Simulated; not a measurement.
# LiH2N (P-42_1m): what size, symmetry and threads cost in G0W0, part 2 of 3

Aim: time one G0W0 calculation on LiH2N (P-42_1m) in larger cells, without symmetry and on fewer threads.

G0W0 on LDA, plane waves, PAW. Known limits of the many-body steps: not at the basis limit; coarse k mesh.

So far. Step 7 (8 threads, 4×4×2 mesh): Against the run with 4×4×2 mesh, 63 empty bands, screening to 60 eV, the gap moves by +0.000 eV. Step 8 (16 atoms (2×1×1 cells), 2×4×2 mesh): The gap on the mesh goes from 3.29 eV to 5.36 eV, a correction of +2.07 eV. Between the two edge states, bare exchange in place of the xc potential would open the gap by 9.08 eV, and correlation takes back 7.01 eV.

## 9. 32 atoms (2×2×1 cells), 2×2×2 mesh

Input file input.yaml:

```yaml
crystal:
  lattice:
    - [7.09925928, 0.0, 0.0]
    - [0.0, 7.09925928, 0.0]
    - [0.0, 0.0, 4.74771775]
  atoms:
    - { symbol: Li, position: [0.25, 0.25, 0.0] }
    - { symbol: Li, position: [0.0, 0.0, 0.0] }
    - { symbol: H, position: [0.0786606919, 0.3286606919, 0.6371198359] }
    - { symbol: H, position: [0.1713393081, 0.0786606919, 0.3628801641] }
    - { symbol: H, position: [0.4213393081, 0.1713393081, 0.6371198359] }
    - { symbol: H, position: [0.3286606919, 0.4213393081, 0.3628801641] }
    - { symbol: "N", position: [0.0, 0.25, 0.778509968] }
    - { symbol: "N", position: [0.25, 0.0, 0.221490032] }
    - { symbol: Li, position: [0.25, 0.75, 0.0] }
    - { symbol: Li, position: [0.0, 0.5, 0.0] }
    - { symbol: H, position: [0.0786606919, 0.8286606919, 0.6371198359] }
    - { symbol: H, position: [0.1713393081, 0.5786606919, 0.3628801641] }
    - { symbol: H, position: [0.4213393081, 0.6713393081, 0.6371198359] }
    - { symbol: H, position: [0.3286606919, 0.9213393081, 0.3628801641] }
    - { symbol: "N", position: [0.0, 0.75, 0.778509968] }
    - { symbol: "N", position: [0.25, 0.5, 0.221490032] }
    - { symbol: Li, position: [0.75, 0.25, 0.0] }
    - { symbol: Li, position: [0.5, 0.0, 0.0] }
    - { symbol: H, position: [0.5786606919, 0.3286606919, 0.6371198359] }
    - { symbol: H, position: [0.6713393081, 0.0786606919, 0.3628801641] }
    - { symbol: H, position: [0.9213393081, 0.1713393081, 0.6371198359] }
    - { symbol: H, position: [0.8286606919, 0.4213393081, 0.3628801641] }
    - { symbol: "N", position: [0.5, 0.25, 0.778509968] }
    - { symbol: "N", position: [0.75, 0.0, 0.221490032] }
    - { symbol: Li, position: [0.75, 0.75, 0.0] }
    - { symbol: Li, position: [0.5, 0.5, 0.0] }
    - { symbol: H, position: [0.5786606919, 0.8286606919, 0.6371198359] }
    - { symbol: H, position: [0.6713393081, 0.5786606919, 0.3628801641] }
    - { symbol: H, position: [0.9213393081, 0.6713393081, 0.6371198359] }
    - { symbol: H, position: [0.8286606919, 0.9213393081, 0.3628801641] }
    - { symbol: "N", position: [0.5, 0.75, 0.778509968] }
    - { symbol: "N", position: [0.75, 0.5, 0.221490032] }
kpoints:
  mp_grid: { grid: [2, 2, 2] }
hamiltonian:
  xc: lda
scf:
  occupations: { method: fixed }
gw:
  n_empty_bands: 252
  ecut_chi: 60.0
  qp_bands: [v1, c1]
  qp_kpoints: band_edges
  screening: { model: contour_deformation }
```

Run with:

```bash
$ dft run input.yaml --threads 16 --pin off --max-ram 36864MiB --backend cpu --events-out ev --progress --plain --runs-dir out
```

Numbers of over 12 decimals in the logs are rounded to 6 here.

Log:

```text
[...]
Crystal: 32 atoms, lattice volume = 239.283 Å³
Basis set: ecut = 420 eV, 4651 PW (Γ)
Bands: 72, of which v1, the nominal top of the filled ones, is band 40 counted from 1 (39 counted from 0)
Symmetry: 32 space group operations
[...]
k-points: 6 of 8
[...]
3    40      0.8831   -20.8835     3.5430   -16.4785  0.7748     0.0091     0.0212  root
     3    41      5.9658    -6.6567    -3.6672   -11.9042  0.8190     7.5819     7.5462  root
     4    40      0.5417   -20.3991     3.5632   -15.8919  0.7721    -0.4180    -0.4022  root
     4    41      5.9038    -6.6331    -3.5579   -11.6363  0.8194     7.3784     7.3490  root
     5    40      0.7379   -20.8298     3.5504   -16.3976  0.7745    -0.1567    -0.1439  root
     5    41      6.6504    -6.6444    -3.7901   -12.0748  0.8140     8.3335     8.2907  root
[key lines of the parts left out:]
SCF converged after 6 iterations
Free energy (F): -4871.338757 eV
Fermi energy:    1.048458 eV
```

It took 9.1 s on 16 threads of Arm Neoverse V2, shared host; peak memory 2.2 GiB.

Numbers from this step:

| Item | Value |
| --- | --- |
| bands summed | 292 |
| RPA ε∞ on this mesh (eigenvalues) | 2.792, 2.972, 2.972 |
| plane waves in the screening matrix | 257 |
| G0W0 gap on the mesh | 5.360 eV |
| k of the valence top | 0, 0, 0 |
| k of the conduction bottom | 0, 0, 0 |
| starting gap on the mesh | 3.293 eV |
| least direct G0W0 gap on the computed points | 5.360 eV |

The gap on the mesh goes from 3.29 eV to 5.36 eV, a correction of +2.07 eV. Between the two edge states, bare exchange in place of the xc potential would open the gap by 9.08 eV, and correlation takes back 7.01 eV.

## 10. 64 atoms (2×2×2 cells), 2×2×1 mesh

Input file input.yaml:

```yaml
crystal:
  lattice:
    - [7.09925928, 0.0, 0.0]
    - [0.0, 7.09925928, 0.0]
    - [0.0, 0.0, 9.4954355]
  atoms:
    - { symbol: Li, position: [0.25, 0.25, 0.0] }
    - { symbol: Li, position: [0.0, 0.0, 0.0] }
    - { symbol: H, position: [0.0786606919, 0.3286606919, 0.3185599179] }
    - { symbol: H, position: [0.1713393081, 0.0786606919, 0.1814400821] }
    - { symbol: H, position: [0.4213393081, 0.1713393081, 0.3185599179] }
    - { symbol: H, position: [0.3286606919, 0.4213393081, 0.1814400821] }
    - { symbol: "N", position: [0.0, 0.25, 0.389254984] }
    - { symbol: "N", position: [0.25, 0.0, 0.110745016] }
    - { symbol: Li, position: [0.25, 0.25, 0.5] }
    - { symbol: Li, position: [0.0, 0.0, 0.5] }
    - { symbol: H, position: [0.0786606919, 0.3286606919, 0.8185599179] }
    - { symbol: H, position: [0.1713393081, 0.0786606919, 0.6814400821] }
    - { symbol: H, position: [0.4213393081, 0.1713393081, 0.8185599179] }
    - { symbol: H, position: [0.3286606919, 0.4213393081, 0.6814400821] }
    - { symbol: "N", position: [0.0, 0.25, 0.889254984] }
    - { symbol: "N", position: [0.25, 0.0, 0.610745016] }
    - { symbol: Li, position: [0.25, 0.75, 0.0] }
    - { symbol: Li, position: [0.0, 0.5, 0.0] }
    - { symbol: H, position: [0.0786606919, 0.8286606919, 0.3185599179] }
    - { symbol: H, position: [0.1713393081, 0.5786606919, 0.1814400821] }
    - { symbol: H, position: [0.4213393081, 0.6713393081, 0.3185599179] }
    - { symbol: H, position: [0.3286606919, 0.9213393081, 0.1814400821] }
    - { symbol: "N", position: [0.0, 0.75, 0.389254984] }
    - { symbol: "N", position: [0.25, 0.5, 0.110745016] }
    - { symbol: Li, position: [0.25, 0.75, 0.5] }
    - { symbol: Li, position: [0.0, 0.5, 0.5] }
    - { symbol: H, position: [0.0786606919, 0.8286606919, 0.8185599179] }
    - { symbol: H, position: [0.1713393081, 0.5786606919, 0.6814400821] }
    - { symbol: H, position: [0.4213393081, 0.6713393081, 0.8185599179] }
    - { symbol: H, position: [0.3286606919, 0.9213393081, 0.6814400821] }
    - { symbol: "N", position: [0.0, 0.75, 0.889254984] }
    - { symbol: "N", position: [0.25, 0.5, 0.610745016] }
    - { symbol: Li, position: [0.75, 0.25, 0.0] }
    - { symbol: Li, position: [0.5, 0.0, 0.0] }
    - { symbol: H, position: [0.5786606919, 0.3286606919, 0.3185599179] }
    - { symbol: H, position: [0.6713393081, 0.0786606919, 0.1814400821] }
    - { symbol: H, position: [0.9213393081, 0.1713393081, 0.3185599179] }
    - { symbol: H, position: [0.8286606919, 0.4213393081, 0.1814400821] }
    - { symbol: "N", position: [0.5, 0.25, 0.389254984] }
    - { symbol: "N", position: [0.75, 0.0, 0.110745016] }
    - { symbol: Li, position: [0.75, 0.25, 0.5] }
    - { symbol: Li, position: [0.5, 0.0, 0.5] }
    - { symbol: H, position: [0.5786606919, 0.3286606919, 0.8185599179] }
    - { symbol: H, position: [0.6713393081, 0.0786606919, 0.6814400821] }
    - { symbol: H, position: [0.9213393081, 0.1713393081, 0.8185599179] }
    - { symbol: H, position: [0.8286606919, 0.4213393081, 0.6814400821] }
    - { symbol: "N", position: [0.5, 0.25, 0.889254984] }
    - { symbol: "N", position: [0.75, 0.0, 0.610745016] }
    - { symbol: Li, position: [0.75, 0.75, 0.0] }
    - { symbol: Li, position: [0.5, 0.5, 0.0] }
    - { symbol: H, position: [0.5786606919, 0.8286606919, 0.3185599179] }
    - { symbol: H, position: [0.6713393081, 0.5786606919, 0.1814400821] }
    - { symbol: H, position: [0.9213393081, 0.6713393081, 0.3185599179] }
    - { symbol: H, position: [0.8286606919, 0.9213393081, 0.1814400821] }
    - { symbol: "N", position: [0.5, 0.75, 0.389254984] }
    - { symbol: "N", position: [0.75, 0.5, 0.110745016] }
    - { symbol: Li, position: [0.75, 0.75, 0.5] }
    - { symbol: Li, position: [0.5, 0.5, 0.5] }
    - { symbol: H, position: [0.5786606919, 0.8286606919, 0.8185599179] }
    - { symbol: H, position: [0.6713393081, 0.5786606919, 0.6814400821] }
    - { symbol: H, position: [0.9213393081, 0.6713393081, 0.8185599179] }
    - { symbol: H, position: [0.8286606919, 0.9213393081, 0.6814400821] }
    - { symbol: "N", position: [0.5, 0.75, 0.889254984] }
    - { symbol: "N", position: [0.75, 0.5, 0.610745016] }
kpoints:
  mp_grid: { grid: [2, 2, 1] }
hamiltonian:
  xc: lda
scf:
  occupations: { method: fixed }
gw:
  n_empty_bands: 504
  ecut_chi: 60.0
  qp_bands: [v1, c1]
  qp_kpoints: band_edges
  screening: { model: contour_deformation }
```

Log:

```text
[...]
Crystal: 64 atoms, lattice volume = 478.565 Å³
Basis set: ecut = 420 eV, 9315 PW (Γ)
Bands: 144, of which v1, the nominal top of the filled ones, is band 80 counted from 1 (79 counted from 0)
Symmetry: 64 space group operations
[...]
k-points: 3 of 4
[...]
0    80      1.0484   -20.9299     3.5142   -16.5966  0.7756     0.2187     0.2293  root
     0    81      4.3417    -6.4256    -3.4970   -11.1714  0.8298     5.6084     5.5905  root
     1    80      0.8830   -20.8835     3.5427   -16.4785  0.7748     0.0088     0.0209  root
     1    81      5.4957    -7.2244    -3.4932   -12.1466  0.8191     6.9524     6.9248  root
     2    80      0.7379   -20.8298     3.5502   -16.3976  0.7745    -0.1569    -0.1441  root
     2    81      5.9037    -6.6331    -3.5577   -11.6364  0.8194     7.3786     7.3492  root
[key lines of the parts left out:]
SCF converged after 7 iterations
Free energy (F): -9742.677514 eV
Fermi energy:    1.048434 eV
```

Elapsed: 25 s, on 16 threads; peak memory 3.9 GiB; 5.1 min of CPU time.

This step gave:

```yaml
bands_summed: 584
rpa_eps_infinity_on_this_mesh_eigenvalues: 2.792, 2.972, 2.972
plane_waves_in_the_screening_matrix: 511
g0w0_gap_on_the_mesh: 5.361 eV
k_of_the_valence_top: 0, 0, 0
k_of_the_conduction_bottom: 0, 0, 0
starting_gap_on_the_mesh: 3.293 eV
least_direct_g0w0_gap_on_the_computed_points: 5.361 eV
```

The gap on the mesh goes from 3.29 eV to 5.36 eV, a correction of +2.07 eV. Between the two edge states, bare exchange in place of the xc potential would open the gap by 9.08 eV, and correlation takes back 7.01 eV.

## 11. 128 atoms (4×2×2 cells), 1×2×1 mesh

Input file input.yaml:

```yaml
crystal:
  lattice:
    - [14.19851856, 0.0, 0.0]
    - [0.0, 7.09925928, 0.0]
    - [0.0, 0.0, 9.4954355]
  atoms:
    - { symbol: Li, position: [0.125, 0.25, 0.0] }
    - { symbol: Li, position: [0.0, 0.0, 0.0] }
    - { symbol: H, position: [0.039330346, 0.3286606919, 0.3185599179] }
    - { symbol: H, position: [0.085669654, 0.0786606919, 0.1814400821] }
    - { symbol: H, position: [0.210669654, 0.1713393081, 0.3185599179] }
    - { symbol: H, position: [0.164330346, 0.4213393081, 0.1814400821] }
    - { symbol: "N", position: [0.0, 0.25, 0.389254984] }
    - { symbol: "N", position: [0.125, 0.0, 0.110745016] }
    - { symbol: Li, position: [0.125, 0.25, 0.5] }
    - { symbol: Li, position: [0.0, 0.0, 0.5] }
    - { symbol: H, position: [0.039330346, 0.3286606919, 0.8185599179] }
    - { symbol: H, position: [0.085669654, 0.0786606919, 0.6814400821] }
    - { symbol: H, position: [0.210669654, 0.1713393081, 0.8185599179] }
    - { symbol: H, position: [0.164330346, 0.4213393081, 0.6814400821] }
    - { symbol: "N", position: [0.0, 0.25, 0.889254984] }
    - { symbol: "N", position: [0.125, 0.0, 0.610745016] }
    - { symbol: Li, position: [0.125, 0.75, 0.0] }
    - { symbol: Li, position: [0.0, 0.5, 0.0] }
    - { symbol: H, position: [0.039330346, 0.8286606919, 0.3185599179] }
    - { symbol: H, position: [0.085669654, 0.5786606919, 0.1814400821] }
    - { symbol: H, position: [0.210669654, 0.6713393081, 0.3185599179] }
    - { symbol: H, position: [0.164330346, 0.9213393081, 0.1814400821] }
    - { symbol: "N", position: [0.0, 0.75, 0.389254984] }
    - { symbol: "N", position: [0.125, 0.5, 0.110745016] }
    - { symbol: Li, position: [0.125, 0.75, 0.5] }
    - { symbol: Li, position: [0.0, 0.5, 0.5] }
    - { symbol: H, position: [0.039330346, 0.8286606919, 0.8185599179] }
    - { symbol: H, position: [0.085669654, 0.5786606919, 0.6814400821] }
    - { symbol: H, position: [0.210669654, 0.6713393081, 0.8185599179] }
    - { symbol: H, position: [0.164330346, 0.9213393081, 0.6814400821] }
    - { symbol: "N", position: [0.0, 0.75, 0.889254984] }
    - { symbol: "N", position: [0.125, 0.5, 0.610745016] }
    - { symbol: Li, position: [0.375, 0.25, 0.0] }
    - { symbol: Li, position: [0.25, 0.0, 0.0] }
    - { symbol: H, position: [0.289330346, 0.3286606919, 0.3185599179] }
    - { symbol: H, position: [0.335669654, 0.0786606919, 0.1814400821] }
    - { symbol: H, position: [0.460669654, 0.1713393081, 0.3185599179] }
    - { symbol: H, position: [0.414330346, 0.4213393081, 0.1814400821] }
    - { symbol: "N", position: [0.25, 0.25, 0.389254984] }
    - { symbol: "N", position: [0.375, 0.0, 0.110745016] }
    - { symbol: Li, position: [0.375, 0.25, 0.5] }
    - { symbol: Li, position: [0.25, 0.0, 0.5] }
    - { symbol: H, position: [0.289330346, 0.3286606919, 0.8185599179] }
    - { symbol: H, position: [0.335669654, 0.0786606919, 0.6814400821] }
    - { symbol: H, position: [0.460669654, 0.1713393081, 0.8185599179] }
    - { symbol: H, position: [0.414330346, 0.4213393081, 0.6814400821] }
    - { symbol: "N", position: [0.25, 0.25, 0.889254984] }
    - { symbol: "N", position: [0.375, 0.0, 0.610745016] }
    - { symbol: Li, position: [0.375, 0.75, 0.0] }
    - { symbol: Li, position: [0.25, 0.5, 0.0] }
    - { symbol: H, position: [0.289330346, 0.8286606919, 0.3185599179] }
    - { symbol: H, position: [0.335669654, 0.5786606919, 0.1814400821] }
    - { symbol: H, position: [0.460669654, 0.6713393081, 0.3185599179] }
    - { symbol: H, position: [0.414330346, 0.9213393081, 0.1814400821] }
    - { symbol: "N", position: [0.25, 0.75, 0.389254984] }
    - { symbol: "N", position: [0.375, 0.5, 0.110745016] }
    - { symbol: Li, position: [0.375, 0.75, 0.5] }
    - { symbol: Li, position: [0.25, 0.5, 0.5] }
    - { symbol: H, position: [0.289330346, 0.8286606919, 0.8185599179] }
    - { symbol: H, position: [0.335669654, 0.5786606919, 0.6814400821] }
    - { symbol: H, position: [0.460669654, 0.6713393081, 0.8185599179] }
    - { symbol: H, position: [0.414330346, 0.9213393081, 0.6814400821] }
    - { symbol: "N", position: [0.25, 0.75, 0.889254984] }
    - { symbol: "N", position: [0.375, 0.5, 0.610745016] }
    - { symbol: Li, position: [0.625, 0.25, 0.0] }
    - { symbol: Li, position: [0.5, 0.0, 0.0] }
    - { symbol: H, position: [0.539330346, 0.3286606919, 0.3185599179] }
    - { symbol: H, position: [0.585669654, 0.0786606919, 0.1814400821] }
    - { symbol: H, position: [0.710669654, 0.1713393081, 0.3185599179] }
    - { symbol: H, position: [0.664330346, 0.4213393081, 0.1814400821] }
    - { symbol: "N", position: [0.5, 0.25, 0.389254984] }
    - { symbol: "N", position: [0.625, 0.0, 0.110745016] }
    - { symbol: Li, position: [0.625, 0.25, 0.5] }
    - { symbol: Li, position: [0.5, 0.0, 0.5] }
    - { symbol: H, position: [0.539330346, 0.3286606919, 0.8185599179] }
    - { symbol: H, position: [0.585669654, 0.0786606919, 0.6814400821] }
    - { symbol: H, position: [0.710669654, 0.1713393081, 0.8185599179] }
    - { symbol: H, position: [0.664330346, 0.4213393081, 0.6814400821] }
    - { symbol: "N", position: [0.5, 0.25, 0.889254984] }
    - { symbol: "N", position: [0.625, 0.0, 0.610745016] }
    - { symbol: Li, position: [0.625, 0.75, 0.0] }
    - { symbol: Li, position: [0.5, 0.5, 0.0] }
    - { symbol: H, position: [0.539330346, 0.8286606919, 0.3185599179] }
    - { symbol: H, position: [0.585669654, 0.5786606919, 0.1814400821] }
    - { symbol: H, position: [0.710669654, 0.6713393081, 0.3185599179] }
    - { symbol: H, position: [0.664330346, 0.9213393081, 0.1814400821] }
    - { symbol: "N", position: [0.5, 0.75, 0.389254984] }
    - { symbol: "N", position: [0.625, 0.5, 0.110745016] }
    - { symbol: Li, position: [0.625, 0.75, 0.5] }
    - { symbol: Li, position: [0.5, 0.5, 0.5] }
    - { symbol: H, position: [0.539330346, 0.8286606919, 0.8185599179] }
    - { symbol: H, position: [0.585669654, 0.5786606919, 0.6814400821] }
    - { symbol: H, position: [0.710669654, 0.6713393081, 0.8185599179] }
    - { symbol: H, position: [0.664330346, 0.9213393081, 0.6814400821] }
    - { symbol: "N", position: [0.5, 0.75, 0.889254984] }
    - { symbol: "N", position: [0.625, 0.5, 0.610745016] }
    - { symbol: Li, position: [0.875, 0.25, 0.0] }
    - { symbol: Li, position: [0.75, 0.0, 0.0] }
    - { symbol: H, position: [0.789330346, 0.3286606919, 0.3185599179] }
    - { symbol: H, position: [0.835669654, 0.0786606919, 0.1814400821] }
    - { symbol: H, position: [0.960669654, 0.1713393081, 0.3185599179] }
    - { symbol: H, position: [0.914330346, 0.4213393081, 0.1814400821] }
    - { symbol: "N", position: [0.75, 0.25, 0.389254984] }
    - { symbol: "N", position: [0.875, 0.0, 0.110745016] }
    - { symbol: Li, position: [0.875, 0.25, 0.5] }
    - { symbol: Li, position: [0.75, 0.0, 0.5] }
    - { symbol: H, position: [0.789330346, 0.3286606919, 0.8185599179] }
    - { symbol: H, position: [0.835669654, 0.0786606919, 0.6814400821] }
    - { symbol: H, position: [0.960669654, 0.1713393081, 0.8185599179] }
    - { symbol: H, position: [0.914330346, 0.4213393081, 0.6814400821] }
    - { symbol: "N", position: [0.75, 0.25, 0.889254984] }
    - { symbol: "N", position: [0.875, 0.0, 0.610745016] }
    - { symbol: Li, position: [0.875, 0.75, 0.0] }
    - { symbol: Li, position: [0.75, 0.5, 0.0] }
    - { symbol: H, position: [0.789330346, 0.8286606919, 0.3185599179] }
    - { symbol: H, position: [0.835669654, 0.5786606919, 0.1814400821] }
    - { symbol: H, position: [0.960669654, 0.6713393081, 0.3185599179] }
    - { symbol: H, position: [0.914330346, 0.9213393081, 0.1814400821] }
    - { symbol: "N", position: [0.75, 0.75, 0.389254984] }
    - { symbol: "N", position: [0.875, 0.5, 0.110745016] }
    - { symbol: Li, position: [0.875, 0.75, 0.5] }
    - { symbol: Li, position: [0.75, 0.5, 0.5] }
    - { symbol: H, position: [0.789330346, 0.8286606919, 0.8185599179] }
    - { symbol: H, position: [0.835669654, 0.5786606919, 0.6814400821] }
    - { symbol: H, position: [0.960669654, 0.6713393081, 0.8185599179] }
    - { symbol: H, position: [0.914330346, 0.9213393081, 0.6814400821] }
    - { symbol: "N", position: [0.75, 0.75, 0.889254984] }
    - { symbol: "N", position: [0.875, 0.5, 0.610745016] }
kpoints:
  mp_grid: { grid: [1, 2, 1] }
hamiltonian:
  xc: lda
scf:
  occupations: { method: fixed }
gw:
  n_empty_bands: 1008
  ecut_chi: 60.0
  qp_bands: [v1, c1]
  qp_kpoints: band_edges
  screening: { model: contour_deformation }
```

Log:

```text
[...]
Crystal: 128 atoms, lattice volume = 957.130 Å³
Basis set: ecut = 420 eV, 18663 PW (Γ)
Bands: 288, of which v1, the nominal top of the filled ones, is band 160 counted from 1 (159 counted from 0)
Symmetry: 64 space group operations
[...]
k-points: 2
[...]
k-point 1: bands = [... 156 lower, 0.7497, 0.7497, 0.8831, 0.8831, 5.4957, 5.4957, 5.9037, 5.9037, ... 124 higher]
[...]
0   160      1.0484   -20.9299     3.5135   -16.5966  0.7756     0.2180     0.2286  root
     0   161      4.3417    -6.4256    -3.4970   -11.1714  0.8298     5.6084     5.5905  root
     1   160      0.8831   -20.8835     3.5422   -16.4785  0.7748     0.0082     0.0203  root
     1   161      5.4957    -7.2244    -3.4932   -12.1466  0.8191     6.9524     6.9247  root
[key lines of the parts left out:]
SCF converged after 7 iterations
Free energy (F): -19485.355028 eV
Fermi energy:    1.048441 eV
```

Run time: 1.9 min. Hardware: 16 threads; peak memory 11 GiB.

Numbers from this step:

| Property | Result |
| --- | --- |
| bands summed | 1168 |
| RPA ε∞ on this mesh (eigenvalues) | 2.792, 2.972, 2.972 |
| plane waves in the screening matrix | 991 |
| G0W0 gap on the mesh | 5.362 eV |
| k of the valence top | 0, 0, 0 |
| k of the conduction bottom | 0, 0, 0 |
| starting gap on the mesh | 3.293 eV |
| least direct G0W0 gap on the computed points | 5.362 eV |

The gap on the mesh goes from 3.29 eV to 5.36 eV, a correction of +2.07 eV. Between the two edge states, bare exchange in place of the xc potential would open the gap by 9.08 eV, and correlation takes back 7.01 eV.

(Continued in part 3 of 3.)

[Paths, hosts, dates, memory and timing lines, banners, echoed tables and standing remarks are left out of the program output.]

[Logs are printed without paths, hosts, clocks, repeated set-up lines and the standing remarks that a program may print on its own settings, such as how far it seeks lower states.]

[Runs of the session that timed out or met a known fault of the program may be left out.]

[Cells called generated may have been cut or substituted from an entry of the Crystallography Open Database or the Materials Project.]

[Hosts, paths, dates, database ids (printed as entryN), source tags and the programs' standing remarks are cut or masked in the printed files.]
